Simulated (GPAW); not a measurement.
## Dielectric function and optical constants of BaF2 (Frankdicksonite)

Aim: the dielectric function of BaF2 (Frankdicksonite), and the optical constants that follow from it.

Main program and level: GPAW 26.7.0; DFT, LDA, plane-wave PAW (GPAW data sets), scalar-relativistic, RPA, optical limit.

This is a report of a sequence of runs, with most program output left out.

### 1. Set-up

Symmetry: Fm-3m, No. 225, cubic system. Conventional cell: a = 6.200 Å, b = 6.200 Å, c = 6.200 Å, α = 90.00°, β = 90.00°, γ = 90.00°. Nearest to Ba lie 8 F at 2.68 Å. Nearest to F lie 4 Ba at 2.68 Å. Farther neighbours and most contacts between anions are not listed.

### 2. Ground state

First the ground state: is it a metal or has it a gap?

This step: DFT, LDA, plane-wave PAW (GPAW data sets), scalar-relativistic, ground state (GPAW 26.7.0).

File gs.py:

```python
from ase import Atoms
from ase.dft.bandgap import bandgap
from gpaw import GPAW, PW, FermiDirac

atoms = Atoms(['Ba', 'F', 'F'],
              cell=[[0.000000000000, 3.100050000000, 3.100050000000],
                    [3.100050000000, 0.000000000000, 3.100050000000],
                    [3.100050000000, 3.100050000000, 0.000000000000]],
              scaled_positions=[[0.000000000000, 0.000000000000, 0.000000000000],
                                [0.750000000000, 0.750000000000, 0.750000000000],
                                [0.250000000000, 0.250000000000, 0.250000000000]],
              pbc=[True, True, True])
atoms.calc = GPAW(mode=PW(500), xc='LDA', kpts={'size': (6, 6, 6), 'gamma': True},
                  occupations=FermiDirac(0.05), maxiter=150, txt='gs.txt')
print('energy (eV)', atoms.get_potential_energy())
print('Fermi level (eV)', atoms.calc.get_fermi_level())
print('valence electrons', atoms.calc.get_number_of_electrons())
print('gap (eV)', bandgap(atoms.calc, output=None)[0])
print('direct gap (eV)', bandgap(atoms.calc, direct=True, output=None)[0])
atoms.calc.write('gs.gpw')
```

Run with:

```bash
$ OMP_NUM_THREADS=1 python gs.py
```

The job ended after 8 s (1 thread of Arm Neoverse V1, shared host; peak memory 0.14 GiB).

Numbers from this step:

* energy: -18.31 eV
* Fermi energy: 3.683 eV
* gap on the k-mesh: 6.420 eV
* direct gap on the mesh: 6.491 eV
* electrons: 24

There is a gap, 6.42 eV on this mesh (points off the mesh can give less), so no carriers' term is needed.

### 3. Bands for the response

The response needs many more empty bands than the density does.

This step: DFT, LDA, plane-wave PAW (GPAW data sets), scalar-relativistic, bands at fixed density (GPAW 26.7.0).

File nscf.py:

```python
from ase.dft.bandgap import bandgap
from gpaw import GPAW, FermiDirac

calc = GPAW('gs.gpw').fixed_density(kpts={'size': (8, 8, 8), 'gamma': True}, nbands=47, convergence={'bands': 41},
                                    occupations=FermiDirac(0.001), txt='nscf.txt')
print('gap (eV)', bandgap(calc, output=None)[0])
print('direct gap (eV)', bandgap(calc, direct=True, output=None)[0])
print('top band over the Fermi level (eV)', min(calc.get_eigenvalues(kpt=k)[40] for k in range(len(calc.get_ibz_k_points()))) - calc.get_fermi_level())
calc.write('full.gpw', mode='all')
```

Run with:

```bash
$ OMP_NUM_THREADS=1 python nscf.py
```

It took 58 s on 1 thread; peak memory 0.19 GiB.

Numbers from this step:

- gap on the k-mesh: 6.404 eV

### 4. Dielectric function, RPA

Transitions between filled and empty bands, summed over the zone, give the optical response, so mesh, band count and broadening shape it.

The induced potential is part of this response.

This step: DFT, LDA, plane-wave PAW (GPAW data sets), scalar-relativistic, RPA, optical limit (GPAW 26.7.0).

File df.py:

```python
from gpaw.response.df import DielectricFunction

df = DielectricFunction('full.gpw', frequencies={'type': 'nonlinear', 'domega0': 0.03, 'omega2': 8},
                        ecut=50,
                        eta=0.15,
                        nbands=41,
                        txt='df.txt')
for direction in ['x', 'z']:
    df.get_dielectric_function(xc='RPA', direction=direction, filename=f'df_{direction}.csv')
```

Run with:

```bash
$ OMP_NUM_THREADS=1 python df.py
```

Run time: 11 s. Hardware: 1 thread; peak memory 0.3 GiB.

This step gave:

| Quantity | Value |
| --- | --- |
| electronic dielectric constant ε∞, mean over x, y and z (by symmetry where fewer were run) | 2.300 |
| main peak of Im epsilon, first axis | 9.684 eV |

Some rows of df_x.csv (energy; Re and Im without local fields; Re and Im with them):

```text
0.000000, 2.523564, -0.000000, 2.300335, -0.000000
0.429336, 2.525539, 0.001384, 2.302032, 0.001189
0.878195, 2.531875, 0.002864, 2.307480, 0.002462
1.347938, 2.543352, 0.004490, 2.317352, 0.003864
1.840057, 2.561040, 0.006332, 2.332581, 0.005455
2.356191, 2.586439, 0.008494, 2.354480, 0.007330
2.898142, 2.621726, 0.011140, 2.384965, 0.009635
3.467895, 2.670193, 0.014547, 2.426948, 0.012621
4.067647, 2.737125, 0.019230, 2.485135, 0.016753
4.699832, 2.831799, 0.026295, 2.567843, 0.023039
5.367152, 2.973055, 0.038755, 2.692101, 0.034239
6.072622, 3.213147, 0.071686, 2.905666, 0.064317
6.819608, 3.655641, 0.417972, 3.303464, 0.385242
7.611886, 3.792901, 0.945975, 3.411063, 0.864955
8.453705, 4.129152, 1.170189, 3.670366, 1.011408
9.349861, 4.270263, 3.204253, 3.785350, 3.028878
10.305790, 1.859645, 3.427677, 1.632238, 3.019820
11.327680, 1.335258, 1.608635, 1.061544, 1.454483
12.422601, 0.718249, 1.478461, 0.421734, 1.439114
13.598673, 1.880648, 0.613176, 1.314849, 0.560337
```

The Im ε, E ∥ x or z has structure finer than the step of the table below, so its rows give means over 0.5 eV, whole bins alone (the curve runs from 0 to 14.0 eV). Peaks (eV: height): 9.68: 3.95, 11.87: 2.35.

Values under the direct gap are tails of Lorentzian lines. Table of Im ε, E ∥ x or z by photon energy; means over each step:

photon energy (eV), Im ε, E ∥ x or z and a bar:
```
      0.5       0.00 
      1.0       0.00 
      1.5       0.00 
      2.0       0.01 
      2.5       0.01 
      3.0       0.01 
      3.5       0.01 
      4.0       0.02 
      4.5       0.02 
      5.0       0.03 
      5.5       0.04 
      6.0       0.06 #
      6.5       0.16 #
      7.0       0.41 ####
      7.5       0.72 ######
      8.0       0.97 #########
      8.5       1.18 ##########
      9.0       1.83 ################
      9.5       3.40 ##############################
     10.0       3.14 ############################
     10.5       2.88 #########################
     11.0       1.88 #################
     11.5       1.66 ###############
     12.0       2.10 ###################
     12.5       1.35 ############
     13.0       0.72 ######
     13.5       0.57 #####
```

Table of Re ε, E ∥ x or z by photon energy:

photon energy (eV), Re ε, E ∥ x or z and a bar:
```
      0.0       2.30 ################
      0.5       2.30 ################
      1.0       2.31 ################
      1.5       2.32 ################
      2.0       2.34 ################
      2.5       2.36 ################
      3.0       2.39 #################
      3.5       2.43 #################
      4.0       2.48 #################
      4.5       2.54 ##################
      5.0       2.62 ##################
      5.5       2.72 ###################
      6.0       2.88 #####################
      6.5       3.11 #######################
      7.0       3.18 #######################
      7.5       3.49 ##########################
      8.0       3.47 ##########################
      8.5       3.74 ############################
      9.0       4.01 ##############################
      9.5       3.52 ##########################
     10.0       1.70 ###########
     10.5       0.98 #####
     11.0       0.71 ###
     11.5       1.44 #########
     12.0       0.62 ##
     12.5       0.40 
     13.0       0.62 ##
     13.5       1.17 ######
```

The loss function −Im 1/ε at q → 0, E ∥ x or z has structure finer than the step of the table below, so its rows give means over 0.5 eV, whole bins alone (the curve runs from 0 to 14.0 eV). Peaks (eV: height): 11.18: 0.494, 12.83: 0.957.

Values under the direct gap are tails of Lorentzian lines. Loss function −Im 1/ε at q → 0, E ∥ x or z against energy loss; means over each step:

| energy loss (eV) | loss function −Im 1/ε at q → 0, E ∥ x or z |
| --- | --- |
| 0.5 | 2.6e-4 |
| 1.0 | 5.3e-4 |
| 1.5 | 8.1e-4 |
| 2.0 | 0.00110 |
| 2.5 | 0.00142 |
| 3.0 | 0.00177 |
| 3.5 | 0.00217 |
| 4.0 | 0.00265 |
| 4.5 | 0.00323 |
| 5.0 | 0.00399 |
| 5.5 | 0.00510 |
| 6.0 | 0.00731 |
| 6.5 | 0.0161 |
| 7.0 | 0.0381 |
| 7.5 | 0.0582 |
| 8.0 | 0.0771 |
| 8.5 | 0.0797 |
| 9.0 | 0.0937 |
| 9.5 | 0.147 |
| 10.0 | 0.244 |
| 10.5 | 0.310 |
| 11.0 | 0.459 |
| 11.5 | 0.371 |
| 12.0 | 0.433 |
| 12.5 | 0.696 |
| 13.0 | 0.786 |
| 13.5 | 0.349 |

Table of refractive index n and extinction k by photon energy:

| photon energy (eV) | n | k |
| --- | --- | --- |
| 0.0 | 1.52 | 0 |
| 0.5 | 1.52 | 4.6e-4 |
| 1.0 | 1.52 | 9.3e-4 |
| 1.5 | 1.52 | 0.00142 |
| 2.0 | 1.53 | 0.00196 |
| 2.5 | 1.54 | 0.00257 |
| 3.0 | 1.55 | 0.00327 |
| 3.5 | 1.56 | 0.00411 |
| 4.0 | 1.57 | 0.00515 |
| 4.5 | 1.59 | 0.00651 |
| 5.0 | 1.62 | 0.00841 |
| 5.5 | 1.65 | 0.0114 |
| 6.0 | 1.70 | 0.0173 |
| 6.5 | 1.76 | 0.0439 |
| 7.0 | 1.79 | 0.123 |
| 7.5 | 1.88 | 0.200 |
| 8.0 | 1.88 | 0.264 |
| 8.5 | 1.95 | 0.283 |
| 9.0 | 2.04 | 0.398 |
| 9.5 | 2.05 | 0.824 |
| 10.0 | 1.61 | 0.942 |
| 10.5 | 1.45 | 1.07 |
| 11.0 | 1.17 | 0.811 |
| 11.5 | 1.33 | 0.570 |
| 12.0 | 1.20 | 0.910 |
| 12.5 | 0.958 | 0.721 |
| 13.0 | 0.880 | 0.386 |
| 13.5 | 1.11 | 0.233 |

The Im ε, E ∥ x or z has structure finer than the step of the table below, so its rows give means over 0.25 eV, whole bins alone (the curve runs from 0 to 14.0 eV). Peaks (eV: height): without local fields 9.684: 4.35, 11.866: 2.57; with local fields 9.684: 3.95, 11.866: 2.35.

Values under the direct gap are tails of Lorentzian lines. Table of Im ε, E ∥ x or z by photon energy; means over each step:

| photon energy (eV) | without local fields | with local fields |
| --- | --- | --- |
| 0.25 | 8.0e-4 | 6.9e-4 |
| 0.50 | 0.00161 | 0.00139 |
| 0.75 | 0.00244 | 0.00209 |
| 1.00 | 0.00328 | 0.00282 |
| 1.25 | 0.00414 | 0.00356 |
| 1.50 | 0.00504 | 0.00434 |
| 1.75 | 0.00598 | 0.00515 |
| 2.00 | 0.00698 | 0.00601 |
| 2.25 | 0.00803 | 0.00693 |
| 2.50 | 0.00915 | 0.00790 |
| 2.75 | 0.0104 | 0.00897 |
| 3.00 | 0.0117 | 0.0101 |
| 3.25 | 0.0132 | 0.0114 |
| 3.50 | 0.0148 | 0.0128 |
| 3.75 | 0.0166 | 0.0144 |
| 4.00 | 0.0186 | 0.0162 |
| 4.25 | 0.0210 | 0.0183 |
| 4.50 | 0.0238 | 0.0208 |
| 4.75 | 0.0270 | 0.0237 |
| 5.00 | 0.0310 | 0.0273 |
| 5.25 | 0.0360 | 0.0318 |
| 5.50 | 0.0426 | 0.0377 |
| 5.75 | 0.0517 | 0.0460 |
| 6.00 | 0.0662 | 0.0593 |
| 6.25 | 0.0975 | 0.0883 |
| 6.50 | 0.168 | 0.153 |
| 6.75 | 0.328 | 0.302 |
| 7.00 | 0.466 | 0.432 |
| 7.25 | 0.508 | 0.465 |
| 7.50 | 0.816 | 0.744 |
| 7.75 | 0.935 | 0.855 |
| 8.00 | 1.09 | 0.985 |
| 8.25 | 1.13 | 1.02 |
| 8.50 | 1.31 | 1.13 |
| 8.75 | 1.70 | 1.49 |
| 9.00 | 1.83 | 1.69 |
| 9.25 | 2.82 | 2.67 |
| 9.50 | 3.70 | 3.41 |
| 9.75 | 4.07 | 3.71 |
| 10.00 | 3.39 | 3.05 |
| 10.25 | 3.38 | 2.98 |
| 10.50 | 3.32 | 3.01 |
| 10.75 | 2.55 | 2.32 |
| 11.00 | 2.07 | 1.88 |
| 11.25 | 1.68 | 1.53 |
| 11.50 | 1.78 | 1.56 |
| 11.75 | 2.43 | 2.16 |
| 12.00 | 2.29 | 2.17 |
| 12.25 | 1.69 | 1.66 |
| 12.50 | 1.40 | 1.36 |
| 12.75 | 1.05 | 1.01 |
| 13.00 | 0.737 | 0.699 |
| 13.25 | 0.615 | 0.574 |
| 13.50 | 0.580 | 0.532 |
| 13.75 | 0.830 | 0.767 |

Optical constants at common wavelengths, from n + ik = √ε:

| wavelength (nm) | n | k | R (%) | 1/α |
| --- | --- | --- | --- | --- |
| 800 | 1.52 | 0.001 | 4.3 | 43 µm |
| 633 | 1.53 | 0.002 | 4.4 | 26 µm |
| 532 | 1.53 | 0.002 | 4.4 | 18 µm |
| 405 | 1.55 | 0.003 | 4.6 | 9.6 µm |
| 365 | 1.56 | 0.004 | 4.7 | 7.4 µm |
| 308 | 1.57 | 0.005 | 5.0 | 4.7 µm |
| 248 | 1.62 | 0.008 | 5.6 | 2.3 µm |

Below the direct gap, k and the depth come from the tails of the Lorentzian lines, not from transitions.

### 5. Results

```
electronic dielectric constant ε∞, mean over x, y and z (by symmetry where fewer were run) (RPA) : 2.30
main peak of Im epsilon, first axis                                                              : 9.68 eV
```

In words: At this level (LDA, RPA) BaF2 has ε∞ = 2.30 and n = 1.52 at 1550 nm, and Im ε peaks at 9.7 eV. On the mesh the gap is 6.40 eV and the least direct gap 6.49 eV, so on this mesh the band edges lie at different points. Local fields change the static value along x from 2.52 to 2.30 (-9 %). Distinct maxima of Im ε, read by a parabola through the highest points, lie at 9.68 eV (3.9), 10.44 eV (3.2) and 11.87 eV (2.3). Excitons and phonon-assisted transitions are missing; LDA gaps are as a rule too small, which pulls the onset down and ε∞ up. Spin-orbit coupling is left out although heavy atoms are present. The sum runs over mesh points, so small or evenly spaced maxima can still be ripples of the mesh. In this version of GPAW the matrix elements of the optical limit are incomplete, which can lower ε − 1 by up to a tenth where first-row anions or d states rule, and shift it by more in d metals.

[Machine, clock and banner lines and Python warnings are left out of the logs.]

[Logs are printed without paths, hosts, clocks, repeated set-up lines and the standing remarks that a program may print on its own settings, such as how far it seeks lower states.]

[Hosts, paths, dates, database ids (printed as entryN), source tags and the programs' standing remarks are cut or masked in the printed files.]
